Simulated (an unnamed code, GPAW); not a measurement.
# PtSeO (model structure): what the settings do to the optical spectrum

Aim: to see which settings the spectrum of PtSeO (model structure) depends on. The cell was made here by substitution or stacking, whether or not such a phase is known. The cell is first relaxed with the unnamed code.

Method: DFT, RPBE, plane-wave PAW (GPAW data sets), scalar-relativistic, RPA, optical limit, in GPAW 26.7.0.

## Step 1: The structure

The cell holds 3 atoms: 1 Pt, 1 Se and 1 O. Its edges and angles: a = 3.324 Å, b = 3.324 Å, c = 28.391 Å, α = 90.0°, β = 90.0°, γ = 120.0°. All S replaced by O in a single layer of PtSeS. Vacuum lies along c. The height across the vacuum is the one that the program set for its solve, not the one typed.

## Step 2: Relaxation

Spectra hang on bond lengths, so the cell is first brought to its minimum.

This step: DFT, RPBE, plane-wave PAW, default files, scalar-relativistic, relaxation (unnamed code).

File input.yaml:

```yaml
crystal:
  lattice:
    - [3.3244358446, -2.9e-09, 0.0]
    - [-1.6622179198, 2.8790458961, 0.0]
    - [0.0, 0.0, 18.54275283]
  atoms:
    - { symbol: Pt, position: [0.3333333333, 0.6666666667, 0.4968024] }
    - { symbol: Se, position: [0.0, 0.0, 0.56189807] }
    - { symbol: O, position: [0.6666666667, 0.3333333333, 0.43810193] }
  periodic: [true, true, false]
kpoints:
  mp_grid: { grid: [8, 8, 1] }
scf:
  occupations: { method: fermi_dirac, width: 0.05 }
hamiltonian:
  xc: rpbe
output:
  forces: true
  stress: true
relax:
  f_tol: 0.02
  max_steps: 50
  cell: {}
```

Launch:

```console
$ dft run input.yaml --threads 1 --pin off --max-ram 4096MiB --backend cpu --events-out ev --progress --plain --runs-dir out
```

Numbers of over 12 decimals in the logs are rounded to 6 here.

Output:

```text
[...]
F+E_penalty+E_count = -18579.38180989 eV   max|allowed force component| = 5.140e-3 eV/Å   (the final SCF, on the basis selected at the relaxed cell)
  cell:  # Å, volume = 302.8545 Å³
    - [3.509627, -3.0545543738722667e-9, 0]
    - [-1.754814, 3.039426, 0]
    - [0, 0, 28.391042]
  atoms:
    - { symbol: Pt, position: [0.333333, 0.666667, 0.321795] }
    - { symbol: Se, position: [7.472896781308913e-19, 0, 0.367578] }
    - { symbol: O, position: [0.666667, 0.333333, 0.288219] }
[key lines of the parts left out:]
SCF converged after 9 iterations
Free energy (F): -18579.381810 eV
Fermi energy:    -5.664235 eV
P = ½ c Tr σ = 0.0179 N/m
```

The job ended after 48 s (1 thread of Arm Neoverse V1, shared host; peak memory 0.45 GiB).

With the open boundary the program solves in a cell lengthened to 28.4 Å along the normal; volumes below are of that cell.

The steps of the relaxation:

```csv
step,energy less that of the first step (eV),largest force component (eV/Å),volume (Å³)
1,0.0000,4.2054,271.74
2,-0.5705,0.6509,298.84
3,-0.5804,0.1232,300.81
4,-0.5814,0.0192,301.49
5,-0.5814,0.0007,301.48
6*,-0.5957,0.0019,301.48
7,-0.5958,0.0051,302.85
8*,-0.5960,0.0051,302.85
```

Relaxation steps marked * repeat the geometry before them on a plane-wave basis chosen anew for their cell, so energy and pressure can jump there.

The run keeps the 6 symmetry operations that it works with, so distortions that break them were not tested.

```
cell as run  before  after  change
      a (Å)   3.324  3.510  +5.6 %
      b (Å)   3.324  3.510  +5.6 %
```

The atoms that moved most (Å, along periodic axes as changes of fractional coordinates times the final cell, across vacuum about the mean position):

| atom | dx | dy | dz | length |
| --- | --- | --- | --- | --- |
| Pt1 | 0.000 | 0.000 | -0.076 | 0.076 |
| O3 | 0.000 | 0.000 | 0.059 | 0.059 |
| Se2 | 0.000 | 0.000 | 0.017 | 0.017 |

Final coordinates:

```cif
data_structure
_symmetry_space_group_name_H-M 'P 1'
_symmetry_Int_Tables_number 1
_cell_length_a 3.5096
_cell_length_b 3.5096
_cell_length_c 28.3910
_cell_angle_alpha 90.000
_cell_angle_beta 90.000
_cell_angle_gamma 120.000
_cell_volume 302.85
loop_
_atom_site_label
_atom_site_type_symbol
_atom_site_fract_x
_atom_site_fract_y
_atom_site_fract_z
_atom_site_occupancy
Pt1 Pt 0.33333 0.66667 0.32179 1
Se2 Se 0.00000 0.00000 0.36758 1
O3 O 0.66667 0.33333 0.28822 1
```

The relaxation ends with a largest force component of 0.0051 eV/Å.

## Step 3: Ground state

First the ground state: is it a metal or has it a gap?

This step: DFT, RPBE, plane-wave PAW (GPAW data sets), scalar-relativistic, ground state (GPAW 26.7.0).

The cell differs from the one that the last finished run ended in (c 28.391 → 18.543 Å).

File gs.py:

```python
from ase import Atoms
from ase.dft.bandgap import bandgap
from gpaw import GPAW, PW, FermiDirac

atoms = Atoms(['Pt', 'Se', 'O'],
              cell=[[3.509627287908, -0.000000003080, 0.000000000000],
                    [-1.754813641287, 3.039426390683, 0.000000000000],
                    [0.000000000000, 0.000000000000, 18.542752830000]],
              scaled_positions=[[0.333333333333, 0.666666666667, 0.490654627400],
                                [0.000000000000, 0.000000000000, 0.560753885800],
                                [0.666666666667, 0.333333333333, 0.439246114200]],
              pbc=[True, True, False])
atoms.calc = GPAW(mode=PW(450), xc='RPBE', kpts={'size': (7, 7, 1), 'gamma': True},
                  occupations=FermiDirac(0.05), maxiter=150, txt='gs.txt')
print('energy (eV)', atoms.get_potential_energy())
print('Fermi level (eV)', atoms.calc.get_fermi_level())
print('valence electrons', atoms.calc.get_number_of_electrons())
print('gap (eV)', bandgap(atoms.calc, output=None)[0])
print('direct gap (eV)', bandgap(atoms.calc, direct=True, output=None)[0])
atoms.calc.write('gs.gpw')
```

Launch:

```console
$ OMP_NUM_THREADS=1 python gs.py
```

Output:

```text
__  _  _
 | _ |_)|_||  |
 |__||  | ||/\| - 26.7.0

Versions:
  Python: 3.12.14
  ASE:    3.29.0
  Numpy:  2.5.5
  Scipy:  1.18.1
  Libxc:  7.0.0

Input parameters:
  mode=PW(ecut=450.000000),
  kpts=MonkhorstPack(size=(7, 7, 1), gamma=True),
  maxiter=150,
  occupations=Occupations(name='fermi-dirac', width=0.05, fixmagmom=False),
  xc=XC(name='RPBE')

Diagonalizing LCAO Hamiltonian
Converting LCAO to pw mode

[...]
|         18 |         3.200 |     0.000 |
|         19 |         3.934 |     0.000 |

Gap: 1.023 eV
Transition (v -> c):
  (s=0, k=2, n=13, [0.29, -0.14, 0.00]) -> (s=0, k=6, n=14, [0.43, 0.29, 0.00])
Direct/indirect transitions are different
Direct gap: 1.351 eV
Transition at: (s=0, k=6, n=13, [0.43, 0.29, 0.00])
vacuum-level: 3.159  # V

--- standard output ---
energy (eV) -13.652302
Fermi level (eV) -2.485847
valence electrons 28.0
gap (eV) 1.022562
direct gap (eV) 1.351174
[key lines of the parts left out:]
Converged in 16 steps
Free energy:     -13.652308
dipole moment: (-8.803398, -9.806759, 0.200250)  # |e|*Ang
```

Numbers from this step:

```
energy                 : -13.65 eV
Fermi energy           : -2.486 eV
gap on the k-mesh      : 1.023 eV
direct gap on the mesh : 1.351 eV
electrons              : 28
```

There is a gap, 1.02 eV on this mesh (points off the mesh can give less), so no carriers' term is needed.

## Step 4: Bands for the response

The response needs many more empty bands than the density does.

This step: DFT, RPBE, plane-wave PAW (GPAW data sets), scalar-relativistic, bands at fixed density (GPAW 26.7.0).

File nscf.py:

```python
from ase.dft.bandgap import bandgap
from gpaw import GPAW, FermiDirac

calc = GPAW('gs.gpw').fixed_density(kpts={'size': (24, 24, 1), 'gamma': True}, nbands=55, convergence={'bands': 49},
                                    occupations=FermiDirac(0.001), txt='nscf.txt')
print('gap (eV)', bandgap(calc, output=None)[0])
print('direct gap (eV)', bandgap(calc, direct=True, output=None)[0])
print('top band over the Fermi level (eV)', min(calc.get_eigenvalues(kpt=k)[48] for k in range(len(calc.get_ibz_k_points()))) - calc.get_fermi_level())
calc.write('full.gpw', mode='all')
```

Launch:

```console
$ OMP_NUM_THREADS=1 python nscf.py
```

Output:

```text
Diagonalizing LCAO Hamiltonian
Converting LCAO to pw mode
convergence criteria:
- Maximum integral of absolute [eigenst]ate change: 4e-08 eV^2 / valence electron
maximum number of iterations: 150

SCF iterations
|iter     |      energy | eigst |  dens |
|iter:   1||             | +3.43 |       |
|iter:   2||             | +2.01 |       |
|iter:   3||             | +1.01 |       |
[...]
|iter:  12||             | -6.28 |       |
|iter:  13||             | -6.88 |       |
|iter:  14||             | -7.42c|       |
SCF steps: 14
  __  _  _
 | _ |_)|_||  |
 |__||  | ||/\| - 26.7.0

Versions:
  Python: 3.12.14
  ASE:    3.29.0
  Numpy:  2.5.5
  Scipy:  1.18.1
  Libxc:  7.0.0

Input parameters:
  mode=PW(ecut=450.000000),
  convergence={'bands': 49},
  gpts=array([18, 18, 96]),
  kpts=MonkhorstPack(size=(24, 24, 1), gamma=True),
  maxiter=150,
  nbands=55,
  occupations=Occupations(name='fermi-dirac', width=0.001, fixmagmom=False),
  parallel={},
  xc=XC(name='RPBE')

--- standard output ---
gap (eV) 0.903886
direct gap (eV) 1.307110
top band over the Fermi level (eV) 19.423400
```

This step gave:

```
gap on the k-mesh      : 0.9039 eV
direct gap on the mesh : 1.307 eV
```

## Step 5: Dielectric function, RPA

Transitions between filled and empty bands, summed over the zone, give the optical response, so mesh, band count and broadening shape it.

The induced potential is part of this response.

This step: DFT, RPBE, plane-wave PAW (GPAW data sets), scalar-relativistic, RPA, optical limit (GPAW 26.7.0).

File df.py:

```python
from gpaw.response.df import DielectricFunction

df = DielectricFunction('full.gpw', frequencies={'type': 'nonlinear', 'domega0': 0.03, 'omega2': 8},
                        ecut=80,
                        eta=0.1,
                        nbands=49,
                        truncation='2D',
                        txt='df.txt')
for direction in ['x', 'z']:
    df.get_polarizability(xc='RPA', direction=direction, filename=f'df_{direction}.csv')
```

Launch:

```console
$ OMP_NUM_THREADS=1 python df.py
```

Output:

```text
Using integrator: PointIntegrator
NonLinearFrequencyDescriptor(from 0.000 to 75.754 eV, 514 points)
Nonperiodic BCs:  [False False  True]
Using integrator: PointIntegrator
NonLinearFrequencyDescriptor(from 0.000 to 75.754 eV, 514 points)
Nonperiodic BCs:  [False False  True]

Calculating chi0 body with:
    Ground state adapter containing:
    Number of spins: 1
    Number of kpoints: 576
    Number of irreducible kpoints: 61
    Number of completely occupied states: 14
    Number of partially occupied states: 14

    Linear response parametrization:
    q_c: [0.0, 0.0, 0.0]
[...]
Calculating chi0 optical extensions with:
    Ground state adapter containing:
    Number of spins: 1
    Number of kpoints: 576
    Number of irreducible kpoints: 61
    Number of completely occupied states: 14
    Number of partially occupied states: 14

    Linear response parametrization:
    Number of frequency points: 514
    Planewave cutoff: 80.0
    Number of bands: 49
    Number of planewaves: 345
    Broadening (eta): 0.1
Integrating chi0 head and wings.

Symmetries of q_c:
    Direct symmetries (Uq -> q): 6
    Indirect symmetries (TUq -> q): 6
In total 12 allowed symmetries.

61 groups of equivalent kpoints. 89.409722% reduction.

Integral kind: spectral function wings
```

Read-outs, printed or worked out from the files:

```
static polarisability along x : 5.090 Å
strongest absorbance peak     : 3.578 eV
peak absorbance               : 11.00 %
```

The absorbance of the free sheet, E ∥ x has structure finer than the step of the table below, so its rows give means over 0.5 eV, whole bins alone (the curve runs from 0 to 19.3 eV). Peaks (eV: height): 1.56: 4.49, 3.59: 11.0, 4.61: 8.94, 6.33: 8.88, 7.79: 9.49, 13.00: 6.75.

Values under the direct gap are tails of Lorentzian lines. The absorbance of the free sheet, E ∥ x by photon energy; means over each step:

photon energy (eV), absorbance of the free sheet, E ∥ x (%) and a bar:
```
      0.5        0.0 
      1.0        0.3 #
      1.5        3.3 #########
      2.0        4.5 #############
      2.5        9.6 ############################
      3.0       10.4 ##############################
      3.5       10.4 ##############################
      4.0        8.7 #########################
      4.5        7.4 #####################
      5.0        5.3 ###############
      5.5        4.5 #############
      6.0        5.6 ################
      6.5        7.5 ######################
      7.0        7.2 #####################
      7.5        9.1 ##########################
      8.0        8.9 ##########################
      8.5        7.7 ######################
      9.0        5.3 ###############
      9.5        5.2 ###############
     10.0        5.3 ###############
     10.5        5.2 ###############
     11.0        4.6 #############
     11.5        4.1 ############
     12.0        4.9 ##############
     12.5        5.5 ################
     13.0        6.5 ###################
     13.5        6.5 ###################
     14.0        5.9 #################
     14.5        5.1 ###############
     15.0        5.2 ###############
     15.5        4.7 #############
     16.0        4.5 #############
     16.5        4.6 #############
     17.0        4.7 #############
     17.5        4.7 #############
     18.0        4.5 #############
     18.5        4.4 #############
     19.0        4.1 ############
```

## Step 6: Scissors of 0.5 eV

The gap is opened by hand; the transitions move up and the static response falls.

df.py: that of step 5 with these lines changed.

```diff
@@ -7,4 +7,5 @@
                         truncation='2D',
+                        eshift=0.5,
                         txt='df.txt')
-for direction in ['x', 'z']:
+for direction in ['x']:
     df.get_polarizability(xc='RPA', direction=direction, filename=f'df_{direction}.csv')
```

Launch:

```console
$ OMP_NUM_THREADS=1 python df.py
```

Output:

```text
Using integrator: PointIntegrator
NonLinearFrequencyDescriptor(from 0.000 to 75.754 eV, 514 points)
Nonperiodic BCs:  [False False  True]
Using integrator: PointIntegrator
NonLinearFrequencyDescriptor(from 0.000 to 75.754 eV, 514 points)
Nonperiodic BCs:  [False False  True]

Calculating chi0 body with:
    Ground state adapter containing:
    Number of spins: 1
    Number of kpoints: 576
    Number of irreducible kpoints: 61
    Number of completely occupied states: 14
    Number of partially occupied states: 14

    Linear response parametrization:
    q_c: [0.0, 0.0, 0.0]
[...]
Calculating chi0 optical extensions with:
    Ground state adapter containing:
    Number of spins: 1
    Number of kpoints: 576
    Number of irreducible kpoints: 61
    Number of completely occupied states: 14
    Number of partially occupied states: 14

    Linear response parametrization:
    Number of frequency points: 514
    Planewave cutoff: 80.0
    Number of bands: 49
    Number of planewaves: 345
    Broadening (eta): 0.1
Integrating chi0 head and wings.

Symmetries of q_c:
    Direct symmetries (Uq -> q): 6
    Indirect symmetries (TUq -> q): 6
In total 12 allowed symmetries.

61 groups of equivalent kpoints. 89.409722% reduction.

Integral kind: spectral function wings
```

Read-outs, printed or worked out from the files:

- static polarisability along x: 4.362 Å
- strongest absorbance peak: 3.116 eV
- peak absorbance: 12.77 %

The absorbance of the free sheet has structure finer than the step of the table below, so its rows give means over 0.5 eV, whole bins alone (the curve runs from 0 to 19.3 eV). Peaks (eV: height): base run 1.56: 4.49, 3.59: 11.0, 4.61: 8.94, 6.33: 8.88, 7.79: 9.49, 13.00: 6.75; scissors of 0.5 eV 2.06: 5.87, 3.10: 12.7, 5.08: 9.91, 6.82: 9.55, 8.27: 10.1, 13.51: 7.01.

The runs together. Table of absorbance of the free sheet by photon energy; means over each step:

```csv
photon energy (eV),base run (%),scissors of 0.5 eV (%)
0.5,0.0361,0.0167
1.0,0.323,0.0862
1.5,3.31,0.492
2.0,4.45,4.38
2.5,9.63,5.52
3.0,10.4,11.4
3.5,10.4,12.0
4.0,8.73,11.8
4.5,7.36,9.80
5.0,5.34,8.16
5.5,4.54,5.90
6.0,5.65,4.97
6.5,7.48,6.13
7.0,7.19,8.05
7.5,9.13,7.69
8.0,8.89,9.71
8.5,7.68,9.43
9.0,5.30,8.13
9.5,5.15,5.60
10.0,5.25,5.43
10.5,5.19,5.52
11.0,4.65,5.44
11.5,4.12,4.87
12.0,4.93,4.30
12.5,5.47,5.14
13.0,6.50,5.70
13.5,6.51,6.74
14.0,5.88,6.75
14.5,5.07,6.10
15.0,5.19,5.24
15.5,4.67,5.37
16.0,4.46,4.83
16.5,4.62,4.60
17.0,4.69,4.77
17.5,4.67,4.84
18.0,4.52,4.82
18.5,4.42,4.66
19.0,4.08,4.55
```

The static polarisability goes from 5.09 to 4.36 Å and the strongest peak, at 3.58 eV before, now lies at 3.12 eV.

## Step 7: Broadening, 0.3 eV

Only the lines' width or shape changes, not the transitions.

df.py: that of step 6 with these lines changed.

```diff
@@ -4,6 +4,5 @@
                         ecut=80,
-                        eta=0.1,
+                        eta=0.3,
                         nbands=49,
                         truncation='2D',
-                        eshift=0.5,
                         txt='df.txt')
```

Launch:

```console
$ OMP_NUM_THREADS=1 python df.py
```

Output:

```text
Using integrator: PointIntegrator
NonLinearFrequencyDescriptor(from 0.000 to 75.754 eV, 514 points)
Nonperiodic BCs:  [False False  True]
Using integrator: PointIntegrator
NonLinearFrequencyDescriptor(from 0.000 to 75.754 eV, 514 points)
Nonperiodic BCs:  [False False  True]

Calculating chi0 body with:
    Ground state adapter containing:
    Number of spins: 1
    Number of kpoints: 576
    Number of irreducible kpoints: 61
    Number of completely occupied states: 14
    Number of partially occupied states: 14

    Linear response parametrization:
    q_c: [0.0, 0.0, 0.0]
[...]
Calculating chi0 optical extensions with:
    Ground state adapter containing:
    Number of spins: 1
    Number of kpoints: 576
    Number of irreducible kpoints: 61
    Number of completely occupied states: 14
    Number of partially occupied states: 14

    Linear response parametrization:
    Number of frequency points: 514
    Planewave cutoff: 80.0
    Number of bands: 49
    Number of planewaves: 345
    Broadening (eta): 0.3
Integrating chi0 head and wings.

Symmetries of q_c:
    Direct symmetries (Uq -> q): 6
    Indirect symmetries (TUq -> q): 6
In total 12 allowed symmetries.

61 groups of equivalent kpoints. 89.409722% reduction.

Integral kind: spectral function wings
```

Numbers from this step:

```
static polarisability along x : 5.026 Å
strongest absorbance peak     : 3.319 eV
peak absorbance               : 9.583 %
```

[end of part 1 of 2]

[Machine, clock and banner lines and Python warnings are left out of the logs.]

[Logs are printed without paths, hosts, clocks, repeated set-up lines and the standing remarks that a program may print on its own settings, such as how far it seeks lower states.]

[Hosts, paths, dates, database ids (printed as entryN), source tags and the programs' standing remarks are cut or masked in the printed files.]
